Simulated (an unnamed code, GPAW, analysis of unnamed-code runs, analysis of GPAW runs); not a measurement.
# Substitutional B in diamond: charge-transition level against experiment (GPAW), part 4 of 4

Aim: the charge-transition level of substitutional B in diamond, to be set beside the measurement. Set-up: PBE, plane waves 500 eV, 64-site cell, measured lattice, k: the zone centre alone then 2x2x2 shifted, start relaxed with the unnamed code. The model is a cell of 64 host atoms with 1 C taken out and 1 B put in. The level is the Fermi energy at which two charge states have equal formation energy, after a correction for the images of the charge. The measured lattice removes the functional's error in the volume.

GPAW 26.7.0; PBE, plane waves 500 eV, 64-site cell, measured lattice, k: the zone centre alone then 2x2x2 shifted, start relaxed with the unnamed code.

So far: Starting point; Relaxation, charge 0; Single point, charge 0; Relaxation, charge −1.

### 5. Single point, charge −1

This step: GPAW plane-wave PAW DFT, PBE; single point of a defect supercell.

File run.py:

```python
import numpy as np
from ase.io import read, write
from ase.parallel import parprint, world
from gpaw import GPAW, PW

atoms = read('POSCAR')
calc = GPAW(mode=PW(500),
            xc='PBE',
            kpts={'size': (2, 2, 2), 'gamma': False},
            charge=-1,
            occupations={'name': 'fermi-dirac', 'width': 0.01},
            nbands=136,
            convergence={'density': 1e-05, 'bands': 133},
            maxiter=150,
            symmetry={'point_group': False},
            txt='gpaw.txt')
atoms.calc = calc
energy = atoms.get_potential_energy()
forces = atoms.get_forces()
parprint(f'Energy: {energy:.6f} eV, largest force {np.linalg.norm(forces, axis=1).max():.4f} eV/A')
calc.write('gs.gpw')
write('final.xyz', atoms)
for s in range(calc.get_number_of_spins()):
    parprint('Levels (eV), spin', s, calc.get_eigenvalues(kpt=0, spin=s)[-16:].round(3))
field = calc.get_electrostatic_potential()
if world.rank == 0:
    np.save('potential.npy', field)
field = calc.get_pseudo_density()
if world.rank == 0:
    np.save('density.npy', field)
```

File POSCAR:

```
C  B  C 
 1.0000000000000000
     7.1334799999999996    0.0000000000000000    0.0000000000000000
     0.0000000000000000    7.1334799999999996    0.0000000000000000
     0.0000000000000000    0.0000000000000000    7.1334799999999996
 C   B   C  
   7   1  56
Direct
 -0.0008947105760442  0.0003571174237539  0.2514939706847149
 -0.0008882130460869  0.2513863387855577  0.0004755196622126
[... 1 atom line left out ...]
  0.2465462186758776  0.2477969322126087  0.2479130172089919
  0.1241162251804168  0.1253777300840543  0.3746700432327560
  0.1241262245075335  0.3745632201954726  0.1254882273448583
  0.3733039582363727  0.1253712339559374  0.1254871002652282
  0.3747451356140340  0.3759851418942787  0.3761099140952242
[... 6 atom lines left out ...]
  0.3761790220201080  0.1253751016334244  0.6267366320505560
[... 7 atom lines left out ...]
  0.3761840462158722  0.6266168532048874  0.1254955659790173
[... 3 atom lines left out ...]
  0.2465502812091714  0.5041832219337546  0.5043013045526167
[... 9 atom lines left out ...]
  0.6253616145275518  0.1253732301765758  0.3775495452429949
  0.6253644434413498  0.3774302738635281  0.1254890712527406
[... 3 atom lines left out ...]
  0.5029378830528718  0.2477972378138019  0.5043095571866747
[... 6 atom lines left out ...]
  0.5029435997577620  0.5041853961881158  0.2479165358282353
[... 14 atom lines left out ...]
  0.8747376427774380  0.8760046891559238  0.8761082571199469
```

Run with:

```
$ OMP_NUM_THREADS=1 mpirun -n 4 gpaw python run.py > stdout
```

Log:

```text
__  _  _
 | _ |_)|_||  |
 |__||  | ||/\| - 26.7.0

Input parameters:
  mode=PW(ecut=500.0),
  charge=-1,
  convergence={'density': 1e-05, 'bands': 133},
  kpts=MonkhorstPack(size=(2, 2, 2), gamma=False),
  maxiter=150,
  nbands=136,
  occupations=Occupations(name='fermi-dirac', width=0.01),
  symmetry=Symmetry(point_group=False),
  xc=XC(name='PBE')

Diagonalizing LCAO Hamiltonian
Converting LCAO to pw mode
     .-----------------.
    /|                 |
   / |     C        C  |
  /  |C  C     C C     |
 *   | C C  C   C C  C |
 |  C| C  C  C  C  C  C|
 |   C C  CC  C C  CC  |
 |C  |C C  C   C C     |
 |   |CC B     CC C    |
 | CC.----C-CC-----C---.
 |  /CC      CCC      /
 | /    C C      C C /
 |/        C        /
 *----C-------C----*

Atoms  # Å, Bohr magnetons
|    | symbol |         x |        y |        z |    initial magnetic moments |
|----|--------|-----------|----------|----------|-----------------------------|
|  0 |      C | -0.006382 | 0.002547 | 1.794027 | ( 0.0000,  0.0000,  0.0000) |
|  1 |      C | -0.006336 | 1.793259 | 0.003392 | ( 0.0000,  0.0000,  0.0000) |
|  2 |      C |  1.784313 | 0.002520 | 0.003359 | ( 0.0000,  0.0000,  0.0000) |
|  3 |      C |  1.758733 | 1.767654 | 1.768483 | ( 0.0000,  0.0000,  0.0000) |
|  4 |      C |  0.885381 | 0.894380 | 2.672701 | ( 0.0000,  0.0000,  0.0000) |
|  5 |      C |  0.885452 | 2.671939 | 0.895168 | ( 0.0000,  0.0000,  0.0000) |
|  6 |      C |  2.662956 | 0.894333 | 0.895160 | ( 0.0000,  0.0000,  0.0000) |
|  7 |      B |  2.673237 | 2.682082 | 2.682973 | ( 0.0000,  0.0000,  0.0000) |
|  8 |      C | -0.000738 | 0.008235 | 5.356906 | ( 0.0000,  0.0000,  0.0000) |
|  9 |      C |  0.000320 | 1.791746 | 3.573370 | ( 0.0000,  0.0000,  0.0000) |
| 10 |      C |  1.782753 | 0.009340 | 3.573417 | ( 0.0000,  0.0000,  0.0000) |
[...]
| 59 |      C |  5.347170 | 5.356108 | 5.356930 | ( 0.0000,  0.0000,  0.0000) |
| 60 |      C |  4.456031 | 4.464926 | 6.248110 | ( 0.0000,  0.0000,  0.0000) |
| 61 |      C |  4.456010 | 6.247258 | 4.465767 | ( 0.0000,  0.0000,  0.0000) |
| 62 |      C |  6.238375 | 4.464983 | 4.465769 | ( 0.0000,  0.0000,  0.0000) |
| 63 |      C |  6.239923 | 6.248962 | 6.249701 | ( 0.0000,  0.0000,  0.0000) |

Unit cell  # Å
| periodic |        x |        y |        z |  lengths |    angles |
|----------|----------|----------|----------|----------|-----------|
|      yes | 7.133480 | 0.000000 | 0.000000 | 7.133480 | 90.000000 |
|      yes | 0.000000 | 7.133480 | 0.000000 | 7.133480 | 90.000000 |
|      yes | 0.000000 | 0.000000 | 7.133480 | 7.133480 | 90.000000 |

Number of symmetries: 1
Symmetry operations  # r_c * U_cc + t_c -> r_c
|   | kind |            matrix            |
|---|------|------------------------------|
| 0 |  E   |  1, 0, 0,  0, 1, 0,  0, 0, 1 |

BZ-sampling:
  Number of BZ points: 8
  Number of IBZ points: 4

  Monkhorst-Pack size: [2, 2, 2]
  Monkhorst-Pack shift: [0, 0, 0]

K-points  # in reciprocal-cell coordinates
|   |                                coordinates |     weight |
|---|--------------------------------------------|------------|
| 0 | (  0.25000000,  -0.25000000,  -0.25000000) | 0.25000000 |
| 1 | (  0.25000000,  -0.25000000,   0.25000000) | 0.25000000 |
| 2 | (  0.25000000,   0.25000000,  -0.25000000) | 0.25000000 |
| 3 | (  0.25000000,   0.25000000,   0.25000000) | 0.25000000 |

Plane wave coefficients: 9228
Cutoff: 500.0 eV

Spin-components: 1 (collinear spins)
Bands:           136
Projectors:      320
Spin-degeneracy: 2
Datatype:        complex128

Density:
  Valence electrons: 255.0
  Components: 1
  Grid points: [40 40 40]
  Charge: -1.0  # |e|

Potential:
  Grid points: [40 40 40]

species:
  C:
    name:    Carbon
    Z:       6.0
    valence: 4
    core:    2
    charge:  0.0  # [|e|]
    compensation charges:
      type: gauss
      rc: 0.20  # [Å]
      lmax: 2
    cutoffs:
      filter: 1.14  # [Å]
      core: 1.14  # [Å]
    projectors
    | kind |    occ | energy [eV] | rcut [Å] |
    |------|--------|-------------|----------|
    |   2s |  2.000 |     -13.751 |    0.635 |
    |   2p |  2.000 |      -5.284 |    0.635 |
    |    s |        |      13.461 |    0.635 |
    |    p |        |      21.927 |    0.635 |
    |    d |        |       0.000 |    0.635 |

    Using partial waves for C as LCAO basis

  B:
    name:    Boron
    Z:       5.0
    valence: 3
    core:    2
    charge:  0.0  # [|e|]
    compensation charges:
      type: gauss
      rc: 0.20  # [Å]
      lmax: 2
    cutoffs:
      filter: 1.14  # [Å]
      core: 1.38  # [Å]
    projectors
    | kind |    occ | energy [eV] | rcut [Å] |
    |------|--------|-------------|----------|
    |   2s |  2.000 |      -9.443 |    0.635 |
    |   2p |  1.000 |      -3.606 |    0.635 |
    |    s |        |      17.768 |    0.635 |
    |    p |        |      23.605 |    0.635 |
    |    d |        |       0.000 |    0.635 |

    Using partial waves for B as LCAO basis

Reference energy: -65410.060842  # eV

eigensolver:
  PPCG
  Converge bands: 133
  niter=2

density mixing:
  MSR1-Mixer
  Pratt-step length: 0.05
  Maximum mixing coefficient: 0.75
  Old densities: 10
  SVD Regularization: 0.005
  Good broyden scale: 1.0
  Trust region scale: 1.0
  Backstep threshold: 4.0
  History deletion threshold: 6.0
  Fourier metric: weight=20.0, sigma=0.015

occupation numbers:
  Fermi-Dirac:
    width: 0.0100  # eV

poisson solver:
  ecut: 4000.0  # eV
  uniform background charge: -1.0  # electrons

xc functional:
  name: PBE with 2 nearest neighbor stencil

convergence criteria:
- Maximum integral of absolute [dens]ity change: 1e-05 electrons / valence electron
- Maximum [total energy] change in last 3 cyles: 0.0005 eV / valence electron
- Maximum integral of absolute [eigenst]ate change: 4e-08 eV^2 / valence electron
maximum number of iterations: 150

SCF iterations
|iter     | |      energy | eigst |  dens |
|---------|-|-------------|-------|-------|
|iter:   1| | -582.651098 | +0.17 |       |
|iter:   2| | -580.303471 | -1.79 | -0.80 |
|iter:   3| | -566.075679 | -1.16 | -0.83 |
|iter:   4| | -565.884769 | -1.86 | -1.49 |
|iter:   5| | -565.887709 | -2.19 | -2.29 |
|iter:   6| | -565.882168c| -2.09 | -2.59 |
|iter:   7| | -565.882401c| -1.90 | -3.15 |
|iter:   8| | -565.882419c| -1.70 | -3.85 |
|iter:   9| | -565.882422c| -1.59 | -4.29 |
|iter:  10| | -565.882422c| -1.80 | -4.71 |
|iter:  11| | -565.882422c| -2.09 | -5.29c|
|iter:  12| | -565.882422c| -2.39 | -5.98c|
|iter:  13| | -565.882422c| -2.74 | -6.43c|
|iter:  14| | -565.882422c| -3.02 | -6.82c|
|iter:  15| | -565.882422c| -3.30 | -7.17c|
|iter:  16| | -565.882422c| -3.64 | -7.65c|
|iter:  17| | -565.882422c| -3.86 | -8.16c|
|iter:  18| | -565.882422c| -4.20 | -8.62c|
|iter:  19| | -565.882422c| -4.43 | -9.09c|
|iter:  20| | -565.882422c| -4.72 | -9.51c|
|iter:  21| | -565.882422c| -5.00 | -9.97c|
|iter:  22| | -565.882422c| -5.26 |-10.36c|
|iter:  23| | -565.882422c| -5.53 |-10.79c|
|iter:  24| | -565.882422c| -5.79 |-11.19c|
|iter:  25| | -565.882422c| -6.03 |-11.64c|
|iter:  26| | -565.882422c| -6.29 |-12.09c|
|iter:  27| | -565.882422c| -6.51 |-12.45c|
|iter:  28| | -565.882422c| -6.80 |-12.84c|
|iter:  29| | -565.882422c| -6.99 |-13.19c|
|iter:  30| | -565.882422c| -7.31 |-13.70c|
|iter:  31| | -565.882422c| -7.48c|-14.31c|

Converged in 31 steps
Energy contributions relative to reference atoms: (reference = -65410.060842)

Energy contributions:
  Kinetic:         579.276181
  Coulomb:        -516.955057
  Zero:              0.695555
  External:          0.000000
  Xc:             -628.899101
  Entropy:          -0.000000
  Spinorbit:         0.000000
  ----------------------------
  Free energy:    -565.882422
  Extrapolated:   -565.882422

dipole moment: (52.269339, -114.858338, -114.660386)  # |e|*Ang

Fermi level: 14.133
Eigenvalues  # (at kpt = [0.250, -0.250, -0.250])
| band index |      eig [eV] | occ [0-2] |
|------------|---------------|-----------|
|          0 |        -9.035 |     2.000 |
|        ... |               |           |
|        120 |         9.981 |     2.000 |
|        121 |         9.981 |     2.000 |
|        122 |        10.155 |     2.000 |
|        123 |        10.602 |     2.000 |
|        124 |        10.602 |     2.000 |
|        125 |        10.692 |     2.000 |
|        126 |        11.637 |     2.000 |
|        127 |        11.637 |     2.000 |
|        128 |        16.973 |     0.000 |
|        129 |        16.973 |     0.000 |
|        130 |        17.040 |     0.000 |
|        131 |        17.231 |     0.000 |
|        132 |        17.231 |     0.000 |
|        133 |        17.314 |     0.000 |
|        134 |        17.857 |     0.000 |
|        135 |        17.857 |     0.000 |

Gap: 5.336 eV
Transition (v -> c):
  (s=0, k=3, n=127, [0.25, 0.25, 0.25]) -> (s=0, k=2, n=128, [0.25, 0.25, -0.25])
Direct/indirect transitions are different
Direct gap: 5.336 eV
Transition at: (s=0, k=3, n=127, [0.25, 0.25, 0.25])

Forces  # eV/Ang
|        x |        y |        z |
|----------|----------|----------|
|  0.01015 |  0.00999 | -0.00055 |  # C    0
|  0.00921 | -0.00155 |  0.00890 |  # C    1
| -0.00077 |  0.00987 |  0.00967 |  # C    2
|  0.06675 |  0.06694 |  0.06612 |  # C    3
|  0.00489 |  0.00350 |  0.03289 |  # C    4
|  0.00367 |  0.03235 |  0.00381 |  # C    5
|  0.03344 |  0.00429 |  0.00395 |  # C    6
|  0.00005 |  0.00115 | -0.00014 |  # B    7
|  0.00288 |  0.00221 | -0.00320 |  # C    8
|  0.00374 | -0.00565 |  0.00519 |  # C    9
[...]
| -0.00283 | -0.00296 | -0.00347 |  # C   59
| -0.00886 | -0.00869 | -0.00106 |  # C   60
| -0.00874 | -0.00033 | -0.00911 |  # C   61
| -0.00089 | -0.00956 | -0.00923 |  # C   62
|  0.00075 | -0.00105 | -0.00034 |  # C   63

# Writing to gs.gpw (mode='')
```

### 6. Charge-transition levels

Analysis of the runs above: levels from GPAW plane-wave PAW DFT, PBE energies with an image-charge correction aligned at atomic sites (own code after Kumagai and Oba).

It gives:

```yaml
gap: 4.130 eV
```

### 7. What came out

- static dielectric constant used: 5.9
- band gap of the host: 4.13 eV
- (0/-1) level above the valence-band top: 0.04 eV

In words: (0/-1) level above the valence-band top: computed 0.04 eV, measured 0.368 eV; 0.33 eV below the measurement. The level is counted in a gap of 4.13 eV, and the correction is screened by a dielectric constant of 5.9 from a linear-response run on the host (PBEsol). The bound state has a long tail, so in cells of 64 to 216 sites the impurity band still disperses by tenths of an eV and the level moves with cell and k-points. Levels hang on the band edges, which semilocal functionals place too close together. Limits: the periodic copies of the defect are only 7.1 Å apart.

[Logs are printed without paths, hosts, clocks, repeated set-up lines and the standing remarks that a program may print on its own settings, such as how far it seeks lower states.]

[Hosts, paths, dates, database ids (printed as entryN), source tags and the programs' standing remarks are cut or masked in the printed files.]

[For some hosts the program warned that the k-mesh of the response run may be too coarse for force constants and the static dielectric constant; such warnings are not shown here.]
